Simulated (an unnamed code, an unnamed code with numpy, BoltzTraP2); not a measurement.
# Band extrema and thermoelectric coefficients of GeI2, part 3 of 3

Aim: where do the bands of GeI2 have their extrema, how heavy are electrons and holes, and what Seebeck coefficient follows?

unnamed code; DFT PBEsol, scalar-relativistic, plane waves, PAW.

So far. Step 5 (Bands over the whole zone): On this path the gap is indirect, 1.85 eV, with the valence top between H and A and the conduction bottom at A. The least direct gap is 1.91 eV. Step 8 (Curvature at the band edges): The refined gap is 1.830 eV, 26 meV under the value on the ground-state mesh, which misses an extremum. Spin–orbit coupling is left out, and with these heavy atoms it can move the edges and change the masses.

The database entry behind the starting cell has ideal inner coordinates that were not refined, so it need not match the best structure at ambient conditions.

### Step 9. Transport from the interpolated bands

The bands are interpolated by star functions and summed on a fine mesh. With rigid bands and one relaxation time τ, the Seebeck coefficient is free of τ and the conductivities scale with it.

This step: DFT PBEsol, scalar-relativistic, plane waves, PAW (unnamed code with numpy post-processing).

Numbers from this step:

```
hole density-of-states mass at 300 K     : 4.98 m_e, all valleys
electron density-of-states mass at 300 K : 0.377 m_e, all valleys; rough where light
gap used                                 : 1.830 eV
```

Rigid bands, constant relaxation time; rows that the mesh does not resolve are left out; y agrees with x. Transport, by row, the first 40 of 47 rows:

| T (K) | doping (cm^-3, + holes) | mu - E_VBM (eV) | S x (uV/K) | S z (uV/K) | sigma/tau x (1/(Ω m s)) | sigma/tau z (1/(Ω m s)) | kappa_e/tau x (W/(m K s)) | kappa_e/tau z (W/(m K s)) | S² sigma/tau x (W/(m K² s)) | S² sigma/tau z (W/(m K² s)) | R_H, B along z (cm³/C) | Lorenz number (1e-8 V²/K²) | conductivity mass (m_e) | minority/majority carriers | mean S with tau ~ 1/DOS (uV/K) |
| --- | --- | --- | --- | --- | --- | --- | --- | --- | --- | --- | --- | --- | --- | --- | --- |
| 300 | -1.00e21 | 2.279 | -29.1 | -61.2 | 5.73e19 | 1.32e19 | 3.93e14 | 8.89e13 | 4.85e10 | 4.93e10 | -0.00199 | 2.28 | 0.661 | 1.40e-39 | -11.1 |
| 300 | -3.00e20 | 2.12 | -44.3 | -59.9 | 2.38e19 | 2.29e18 | 1.77e14 | 2.38e13 | 4.66e10 | 8.22e9 | -0.0154 | 2.53 | 0.509 | 2.30e-36 | 2.5 |
| 300 | -1.00e20 | 1.999 | -65.1 | -51.8 | 1.00e19 | 1.20e18 | 7.10e13 | 8.09e12 | 4.25e10 | 3.21e9 | -0.0581 | 2.35 | 0.397 | 7.30e-34 | -16.8 |
| 300 | -3.00e19 | 1.909 | -114.3 | -105.8 | 3.53e18 | 4.72e17 | 2.26e13 | 2.82e12 | 4.61e10 | 5.29e9 | -0.204 | 2.13 | 0.337 | 7.90e-32 | -67 |
| 300 | -3.00e18 | 1.817 | -279.1 | -271.7 | 3.87e17 | 5.45e16 | 2.20e12 | 2.91e11 | 3.01e10 | 4.02e9 | -2.07 | 1.89 | 0.306 | 2.80e-29 | -220.6 |
| 300 | -1.00e18 | 1.786 | -370.7 | -363.1 | 1.30e17 | 1.84e16 | 7.29e11 | 9.71e10 | 1.79e10 | 2.43e9 | -6.21 | 1.86 | 0.304 | 2.80e-28 | -310.3 |
| 300 | -1.00e17 | 1.725 | -567.7 | -560 | 1.30e16 | 1.85e15 | 7.27e10 | 9.70e9 | 4.20e9 | 5.81e8 | -62.1 | 1.85 | 0.303 | 2.90e-26 | -506.3 |
| 300 | 1.00e17 | 0.2051 | 876.8 | 862.8 | 3.17e15 | 1.87e15 | 1.58e10 | 7.68e9 | 2.44e9 | 1.40e9 | 34 | 1.59 | 1.03 | 2.90e-26 | 851.7 |
| 300 | 1.00e18 | 0.1455 | 678.4 | 664.4 | 3.17e16 | 1.87e16 | 1.58e11 | 7.68e10 | 1.46e10 | 8.27e9 | 3.4 | 1.59 | 1.03 | 2.90e-28 | 653.3 |
| 300 | 3.00e18 | 0.1171 | 583.8 | 569.8 | 9.51e16 | 5.62e16 | 4.74e11 | 2.30e11 | 3.24e10 | 1.82e10 | 1.13 | 1.6 | 1.03 | 3.20e-29 | 558.7 |
| 300 | 1.00e19 | 0.0857 | 480.1 | 466.1 | 3.17e17 | 1.87e17 | 1.58e12 | 7.69e11 | 7.30e10 | 4.06e10 | 0.338 | 1.6 | 1.03 | 2.90e-30 | 455.1 |
| 300 | 3.00e19 | 0.0566 | 385.8 | 371.6 | 9.49e17 | 5.59e17 | 4.78e12 | 2.32e12 | 1.41e11 | 7.72e10 | 0.112 | 1.61 | 1.03 | 3.10e-31 | 360.9 |
| 300 | 1.00e20 | 0.0228 | 283.3 | 268.4 | 3.15e18 | 1.84e18 | 1.62e13 | 7.83e12 | 2.53e11 | 1.33e11 | 0.0326 | 1.65 | 1.04 | 2.50e-32 | 258.5 |
| 300 | 3.00e20 | -0.0132 | 192.7 | 175.8 | 9.33e18 | 5.33e18 | 5.13e13 | 2.44e13 | 3.46e11 | 1.65e11 | 0.00986 | 1.76 | 1.06 | 2.10e-33 | 167.5 |
| 300 | 1.00e21 | -0.0727 | 106.8 | 83.7 | 3.04e19 | 1.55e19 | 1.92e14 | 8.72e13 | 3.46e11 | 1.08e11 | 0.00165 | 2.06 | 1.11 | 6.30e-35 | 78.2 |
| 600 | -1.00e21 | 2.267 | -58.1 | -112.7 | 5.42e19 | 1.31e19 | 7.49e14 | 1.88e14 | 1.83e11 | 1.67e11 | -0.0023 | 2.31 | 0.696 | 6.20e-20 | -4.8 |
| 600 | -3.00e20 | 2.097 | -90.8 | -145.2 | 2.25e19 | 2.85e18 | 3.24e14 | 6.31e13 | 1.86e11 | 6.00e10 | -0.0151 | 2.47 | 0.53 | 5.60e-18 | -7.8 |
| 600 | -1.00e20 | 1.974 | -130 | -136.3 | 9.24e18 | 1.10e18 | 1.28e14 | 2.16e13 | 1.56e11 | 2.05e10 | -0.0564 | 2.35 | 0.431 | 1.80e-16 | -51.2 |
| 600 | -3.00e19 | 1.874 | -201.2 | -195.6 | 3.13e18 | 3.97e17 | 4.01e13 | 6.06e12 | 1.27e11 | 1.52e10 | -0.201 | 2.16 | 0.381 | 4.20e-15 | -126.9 |
| 600 | -1.00e19 | 1.803 | -284.2 | -276.6 | 1.09e18 | 1.42e17 | 1.34e13 | 1.97e12 | 8.81e10 | 1.08e10 | -0.611 | 2.07 | 0.364 | 4.90e-14 | -210.3 |
| 600 | -3.00e18 | 1.736 | -383.5 | -375.3 | 3.33e17 | 4.36e16 | 4.03e12 | 5.85e11 | 4.90e10 | 6.14e9 | -2.04 | 2.03 | 0.357 | 6.10e-13 | -309.4 |
| 600 | -1.00e18 | 1.677 | -476.9 | -468.6 | 1.12e17 | 1.46e16 | 1.34e12 | 1.94e11 | 2.54e10 | 3.22e9 | -6.14 | 2.02 | 0.356 | 5.60e-12 | -402.6 |
| 600 | -1.00e17 | 1.557 | -674.7 | -666.3 | 1.12e16 | 1.47e15 | 1.34e11 | 1.94e10 | 5.09e9 | 6.53e8 | -61.5 | 2.01 | 0.355 | 5.70e-10 | -600.4 |
| 600 | 1.00e17 | 0.4569 | 955.8 | 932 | 3.06e15 | 1.54e15 | 3.01e10 | 1.33e10 | 2.79e9 | 1.34e9 | 12.9 | 1.6 | 1.1 | 5.70e-10 | 923.8 |
| 600 | 1.00e18 | 0.3378 | 757.4 | 733.6 | 3.06e16 | 1.54e16 | 3.01e11 | 1.33e11 | 1.75e10 | 8.27e9 | 1.29 | 1.6 | 1.1 | 5.70e-12 | 725.4 |
| 600 | 3.00e18 | 0.2809 | 662.8 | 639 | 9.17e16 | 4.61e16 | 9.02e11 | 3.98e11 | 4.03e10 | 1.88e10 | 0.43 | 1.6 | 1.11 | 6.30e-13 | 630.8 |
| 600 | 1.00e19 | 0.2185 | 559.1 | 535.3 | 3.06e17 | 1.54e17 | 3.01e12 | 1.33e12 | 9.55e10 | 4.40e10 | 0.128 | 1.6 | 1.11 | 5.70e-14 | 527.1 |
| 600 | 3.00e19 | 0.1611 | 464.6 | 440.8 | 9.16e17 | 4.59e17 | 9.04e12 | 3.99e12 | 1.98e11 | 8.93e10 | 0.0418 | 1.6 | 1.11 | 6.20e-15 | 432.6 |
| 600 | 1.00e20 | 0.0967 | 361.5 | 337.6 | 3.05e18 | 1.52e18 | 3.03e13 | 1.34e13 | 3.99e11 | 1.73e11 | 0.0116 | 1.62 | 1.11 | 5.40e-16 | 329.6 |
| 600 | 3.00e20 | 0.0337 | 268.7 | 244.6 | 9.12e18 | 4.44e18 | 9.21e13 | 4.07e13 | 6.58e11 | 2.65e11 | 0.00296 | 1.65 | 1.12 | 5.30e-17 | 237.1 |
| 600 | 1.00e21 | -0.0504 | 171.5 | 148.8 | 3.01e19 | 1.35e19 | 3.16e14 | 1.41e14 | 8.85e11 | 3.00e11 | -7.34e-5 | 1.75 | 1.15 | 3.10e-18 | 142.4 |
| 900 | -1.00e21 | 2.243 | -91.6 | -157.4 | 5.10e19 | 1.33e19 | 1.11e15 | 3.01e14 | 4.29e11 | 3.30e11 | -0.00259 | 2.44 | 0.733 | 3.20e-13 | -5.2 |
| 900 | -3.00e20 | 2.062 | -134.3 | -210.6 | 2.06e19 | 3.30e18 | 4.35e14 | 1.04e14 | 3.71e11 | 1.47e11 | -0.015 | 2.43 | 0.57 | 1.10e-11 | -32.1 |
| 900 | -1.00e20 | 1.93 | -189.6 | -240.4 | 8.15e18 | 1.13e18 | 1.68e14 | 3.99e13 | 2.93e11 | 6.51e10 | -0.0546 | 2.39 | 0.485 | 1.80e-10 | -91.2 |
| 900 | -3.00e19 | 1.812 | -272.3 | -307.1 | 2.68e18 | 3.62e17 | 5.33e13 | 1.23e13 | 1.99e11 | 3.41e10 | -0.194 | 2.31 | 0.444 | 2.80e-9 | -178 |
| 900 | -1.00e19 | 1.719 | -359.8 | -389.6 | 9.21e17 | 1.24e17 | 1.81e13 | 4.11e12 | 1.19e11 | 1.88e10 | -0.593 | 2.27 | 0.43 | 2.80e-8 | -266.8 |
| 900 | -3.00e18 | 1.622 | -460.9 | -488.9 | 2.80e17 | 3.77e16 | 5.45e12 | 1.23e12 | 5.94e10 | 9.01e9 | -1.99 | 2.26 | 0.425 | 3.20e-7 | -368.3 |
| 900 | -1.00e18 | 1.536 | -554.8 | -582.2 | 9.35e16 | 1.26e16 | 1.82e12 | 4.11e11 | 2.88e10 | 4.27e9 | -5.98 | 2.25 | 0.424 | 2.90e-6 | -462.4 |
| 900 | -1.00e17 | 1.357 | -752.6 | -779.3 | 9.36e15 | 1.26e15 | 1.87e11 | 4.33e10 | 5.30e9 | 7.67e8 | -59.8 | 2.32 | 0.423 | 2.90e-4 | -660.4 |
| 900 | 1.00e17 | 0.7265 | 993.3 | 975.1 | 2.96e15 | 1.34e15 | 5.20e10 | 1.85e10 | 2.92e9 | 1.27e9 | -3.84 | 1.87 | 1.16 | 2.90e-4 | 928.9 |

Mean of the diagonal. The Seebeck coefficient by p-type doping:

| p-type doping (cm^-3) | 300 K (μV/K) | 600 K (μV/K) | 900 K (μV/K) |
| --- | --- | --- | --- |
| 1.0e17 | 872 | 948 | 987 |
| 1.0e18 | 674 | 750 | 790 |
| 3.0e18 | 579 | 655 | 696 |
| 1.0e19 | 475 | 551 | 592 |
| 3.0e19 | 381 | 457 | 498 |
| 1.0e20 | 278 | 354 | 394 |
| 3.0e20 | 187 | 261 | 300 |
| 1.0e21 | 99.1 | 164 | 199 |

The density of states has structure finer than the step of the table below, so its rows give means over 0.2 eV, whole bins alone (the curve runs from -1.5 to 3.32 eV). Peaks (eV: height): -1.26: 6.30, -0.60: 3.02, 3.02: 4.81, 3.24: 5.39.

The density of states by energy, zero at the valence-band maximum; means over each step:

| energy (eV) | density of states (states/eV/cell) |
| --- | --- |
| -1.4 | 5.08 |
| -1.2 | 4.90 |
| -1.0 | 3.17 |
| -0.8 | 1.10 |
| -0.6 | 2.54 |
| -0.4 | 2.40 |
| -0.2 | 2.48 |
| 0.0 | 0.714 |
| 0.2 | 0 |
| 0.4 | 0 |
| 0.6 | 0 |
| 0.8 | 0 |
| 1.0 | 0 |
| 1.2 | 0 |
| 1.4 | 0 |
| 1.6 | 0 |
| 1.8 | 0.0104 |
| 2.0 | 0.117 |
| 2.2 | 0.458 |
| 2.4 | 0.966 |
| 2.6 | 2.51 |
| 2.8 | 3.45 |
| 3.0 | 4.27 |
| 3.2 | 4.49 |

Settings: bands on 18×18×8 points, 1513 star functions (5 a point), sums on 90×90×48; no shift of the gap.

The thermal density-of-states mass of electrons, 0.38 mₑ, agrees with 0.36 mₑ from the curvature and the valley count.

### Step 10. The same bands in BoltzTraP2

BoltzTraP2 reads the same dense bands, as an independent check.

This step: DFT PBEsol, scalar-relativistic, plane waves, PAW; rigid bands, constant relaxation time (BoltzTraP2 26.3.1).

Launch:

```sh
> btp2 -vv -n 2 interpolate -m 3 -e -0.1 -E 0.1 boltztrap.boltztrap
> btp2 -vv -n 2 integrate interpolation.bt2 300:801:250
```

Numbers of over 12 decimals in the logs are rounded to 6 here.

The log of the run:

```text
[... loader messages cut ...]
INFO    │ successfully loaded a VASP calculation
INFO    │ Fermi energy: 0.248785
INFO    │ Number of independent second-order linear response tensors: 2
INFO    │ Nvalence (before BANDANA) = 48.0
INFO    │ BANDANA output
INFO    │ 18 0.053834 0.169236 True
INFO    │ 19 0.072884 0.169236 True
INFO    │ 20 0.085606 0.170127 True
INFO    │ 21 0.130421 0.179020 True
INFO    │ 22 0.138460 0.182599 True
INFO    │ 23 0.167703 0.215103 True
INFO    │ 24 0.282463 0.363660 True
INFO    │ 25 0.306753 0.365347 True
INFO    │ 26 0.306753 0.377787 True
INFO    │ Nvalence (after BANDANA chops off low and high lying bands) = 12.0
INFO    │ there are 266 irreducible k points in the input
INFO    │ 798 irreducible k points have been requested
INFO    │ 12 unique rotations
INFO    │ 9576 total k points in the sphere
INFO    │ 868 irreducible k points have been generated
INFO    │ the interpolation took 0.115 s
INFO    │ about to save the results to <dir>
INFO    │ saving the results took 0.0356 s
INFO    │ successfully loaded a BT2 calculation
INFO    │ Fermi energy: 0.248785
INFO    │ sucessfully loaded interpolation.bt2
INFO    │ rebuilding the bands took 0.179 s
INFO    │ computing the DOS took 0.104 s
INFO    │ smoothing the DOS took 0.000524 s
INFO    │ Temperatures: [300. 550. 800.]
INFO    │ Fermi level from DFT: 0.248785
INFO    │ Refined Fermi level: 0.248822
INFO    │ Intrinsic chemical potential for each T: [0.24882235 0.24882235 0.24882235]
INFO    │ Chemical potentials: [0.07746128 0.07793596 0.07841065 0.07888533 0.07936002 0.0798347
INFO    │  ...
INFO    │ computing the FD moments took 0.147 s
INFO    │ trace output file: interpolation.trace
INFO    │ conductivity/seebeck output file: interpolation.condtens
INFO    │ Hall coefficient output file: interpolation.halltens
INFO    │ JSON output file: interpolation.btj
```

The job ended after 3.7 s (2 threads of Arm Neoverse V2, shared host; peak memory 0.63 GiB).

Resolved: 1.6 or more steps of the interpolation mesh to the thermal or Fermi wavevector, and some 400 points in the thermal shell; interpolated between the rows of .condtens and .halltens to the stated doping; y agrees with x. Transport, by row:

| T (K) | doping (cm^-3, + holes) | mu - E_VBM (eV) | S x (uV/K) | S z (uV/K) | sigma/tau x (1/(Ω m s)) | sigma/tau z (1/(Ω m s)) | kappa_e/tau x (W/(m K s)) | kappa_e/tau z (W/(m K s)) | R_H xyz, B along z (cm³/C) | resolved by the mesh |
| --- | --- | --- | --- | --- | --- | --- | --- | --- | --- | --- |
| 300 | -1.00e21 | 2.28 | -38.7 | -60.5 | 5.70e19 | 1.33e19 | 4.03e14 | 8.88e13 | -0.00183 | no |
| 300 | -3.00e20 | 2.12 | -39.2 | -61.8 | 2.42e19 | 2.29e18 | 1.75e14 | 2.35e13 | -0.0155 | no |
| 300 | -1.00e20 | 1.998 | -48.8 | -49.2 | 1.03e19 | 1.21e18 | 6.95e13 | 7.98e12 | -0.0572 | no |
| 300 | -3.00e19 | 1.911 | -118.5 | -107.4 | 3.40e18 | 4.84e17 | 2.52e13 | 2.85e12 | -0.211 | no |
| 300 | -1.00e19 | 1.86 | -181 | -181.6 | 1.33e18 | 1.77e17 | 7.26e12 | 9.99e11 | -0.589 | no |
| 300 | -1.00e18 | 1.788 | -396.1 | -354.9 | 1.20e17 | 1.89e16 | 5.10e11 | 1.15e11 | -6.69 | no |
| 300 | 1.00e18 | 0.1459 | 677.3 | 662.7 | 3.15e16 | 1.89e16 | 1.60e11 | 7.72e10 | 3.47 | yes |
| 300 | 1.00e19 | 0.086 | 479.1 | 464.4 | 3.14e17 | 1.88e17 | 1.61e12 | 7.76e11 | 0.345 | yes |
| 300 | 3.00e19 | 0.0568 | 384.9 | 369.9 | 9.42e17 | 5.63e17 | 4.85e12 | 2.34e12 | 0.114 | yes |
| 300 | 1.00e20 | 0.0231 | 282.8 | 266.7 | 3.13e18 | 1.86e18 | 1.64e13 | 7.90e12 | 0.0332 | yes |
| 300 | 3.00e20 | -0.0132 | 192.9 | 174.3 | 9.27e18 | 5.36e18 | 5.15e13 | 2.46e13 | 0.00999 | yes |
| 300 | 1.00e21 | -0.0729 | 107.1 | 82.7 | 3.04e19 | 1.54e19 | 1.91e14 | 8.77e13 | 0.00163 | no |
| 550 | -1.00e21 | 2.27 | -53.5 | -104.2 | 5.51e19 | 1.32e19 | 6.82e14 | 1.70e14 | -0.00221 | yes |
| 550 | -3.00e20 | 2.102 | -84.7 | -133.5 | 2.28e19 | 2.76e18 | 3.00e14 | 5.63e13 | -0.0152 | no |
| 550 | -1.00e20 | 1.98 | -117.6 | -118.1 | 9.41e18 | 1.12e18 | 1.20e14 | 1.87e13 | -0.0567 | no |
| 550 | -3.00e19 | 1.883 | -189 | -179.6 | 3.23e18 | 4.14e17 | 3.72e13 | 5.23e12 | -0.199 | no |
| 550 | -1.00e19 | 1.816 | -271.5 | -260.8 | 1.13e18 | 1.49e17 | 1.23e13 | 1.72e12 | -0.606 | no |
| 550 | -1.00e18 | 1.699 | -466.5 | -451.4 | 1.14e17 | 1.55e16 | 1.18e12 | 1.73e11 | -6.16 | no |
| 550 | 1.00e18 | 0.3044 | 747.8 | 723.2 | 3.06e16 | 1.59e16 | 2.81e11 | 1.25e11 | 1.65 | yes |
| 550 | 1.00e19 | 0.195 | 549.5 | 524.9 | 3.06e17 | 1.58e17 | 2.82e12 | 1.26e12 | 0.163 | yes |
| 550 | 3.00e19 | 0.1423 | 455 | 430.4 | 9.18e17 | 4.74e17 | 8.49e12 | 3.77e12 | 0.0535 | yes |
| 550 | 1.00e20 | 0.083 | 352.1 | 327.2 | 3.05e18 | 1.56e18 | 2.85e13 | 1.27e13 | 0.015 | yes |
| 550 | 3.00e20 | 0.0245 | 259.6 | 234.5 | 9.13e18 | 4.56e18 | 8.68e13 | 3.87e13 | 0.00404 | yes |
| 550 | 1.00e21 | -0.0552 | 163.6 | 139.7 | 3.02e19 | 1.38e19 | 3.01e14 | 1.35e14 | 1.84e-4 | no |
| 800 | -1.00e21 | 2.252 | -80 | -143.1 | 5.22e19 | 1.33e19 | 9.96e14 | 2.64e14 | -0.00249 | yes |
| 800 | -3.00e20 | 2.075 | -120.8 | -190.5 | 2.12e19 | 3.17e18 | 3.98e14 | 9.03e13 | -0.015 | no |
| 800 | -1.00e20 | 1.947 | -170.5 | -206.7 | 8.52e18 | 1.12e18 | 1.56e14 | 3.42e13 | -0.0551 | no |
| 800 | -3.00e19 | 1.836 | -250.6 | -269.3 | 2.84e18 | 3.71e17 | 4.92e13 | 1.02e13 | -0.195 | yes |
| 800 | -1.00e19 | 1.751 | -337.4 | -350.8 | 9.78e17 | 1.29e17 | 1.66e13 | 3.39e12 | -0.596 | yes |
| 800 | -1.00e18 | 1.587 | -532.3 | -542.8 | 9.93e16 | 1.32e16 | 1.65e12 | 3.36e11 | -6.02 | yes |
| 800 | 1.00e18 | 0.4765 | 786.7 | 764.6 | 2.99e16 | 1.40e16 | 3.54e11 | 1.58e11 | 0.133 | yes |
| 800 | 1.00e19 | 0.3175 | 588.3 | 566.2 | 2.99e17 | 1.40e17 | 3.55e12 | 1.59e12 | 0.0123 | yes |
| 800 | 3.00e19 | 0.2412 | 493.8 | 471.7 | 8.97e17 | 4.18e17 | 1.06e13 | 4.76e12 | 0.00333 | yes |
| 800 | 1.00e20 | 0.1563 | 390.3 | 368.5 | 2.99e18 | 1.38e18 | 3.55e13 | 1.59e13 | 1.88e-4 | yes |
| 800 | 3.00e20 | 0.0749 | 296.6 | 275.4 | 8.93e18 | 4.07e18 | 1.07e14 | 4.80e13 | -6.83e-4 | yes |
| 800 | 1.00e21 | -0.0278 | 196 | 177.7 | 2.95e19 | 1.27e19 | 3.61e14 | 1.61e14 | -9.74e-4 | yes |

Where its mesh resolves the carriers it lies within 2 µV/K of the own sums, in the mean over directions.

### Step 11. Results

* gap: 1.830 eV, indirect
* valence-band maximum: k = (0, 0.15, -0.3)
* conduction-band minimum: A
* electron masses (mₑ): 0.192, 0.192, 1.24
* hole masses (mₑ): 0.326, 1.44, 6.56
* hole valleys: 6
* Seebeck coefficient at 300 K, p-type 1e19 cm⁻³ (x, y, z): 480, 480, 466 µV/K

GeI2 has an indirect gap of 1.83 eV at this level, from k = (0, 0.15, -0.3) to A, with conductivity masses of 0.27 mₑ (from the curvature) for electrons and 0.77 mₑ for holes. The conduction valley is strongly anisotropic: its heaviest mass is 6.5 times its lightest. At 1e20 cm⁻³ and 300 K the power factor over τ is larger for holes, by a factor of 7.2; equal relaxation times are assumed, which favours heavy bands. BoltzTraP2 and the finer own interpolation differ by 1 µV/K in the median over 5 shared points, 1 at most. Between 1e17 and 1e18 cm⁻³ the Seebeck coefficient of holes falls by 198 µV/K, the (k/e) ln 10 = 198 µV/K a decade of a non-degenerate gas. Semilocal functionals usually give gaps that are too small, and light masses that are too light along with them. Spin–orbit coupling is left out, which can shift and split bands of the heavier elements. If the crystal is layered, the relaxed spacing and all that follows from it lack the dispersion forces that bind the layers.

[Launcher and loader lines and one remark on files are left out of these logs.]

[Logs are printed without paths, hosts, clocks, repeated set-up lines and the standing remarks that a program may print on its own settings, such as how far it seeks lower states.]

[Hosts, paths, dates, database ids (printed as entryN), source tags and the programs' standing remarks are cut or masked in the printed files.]
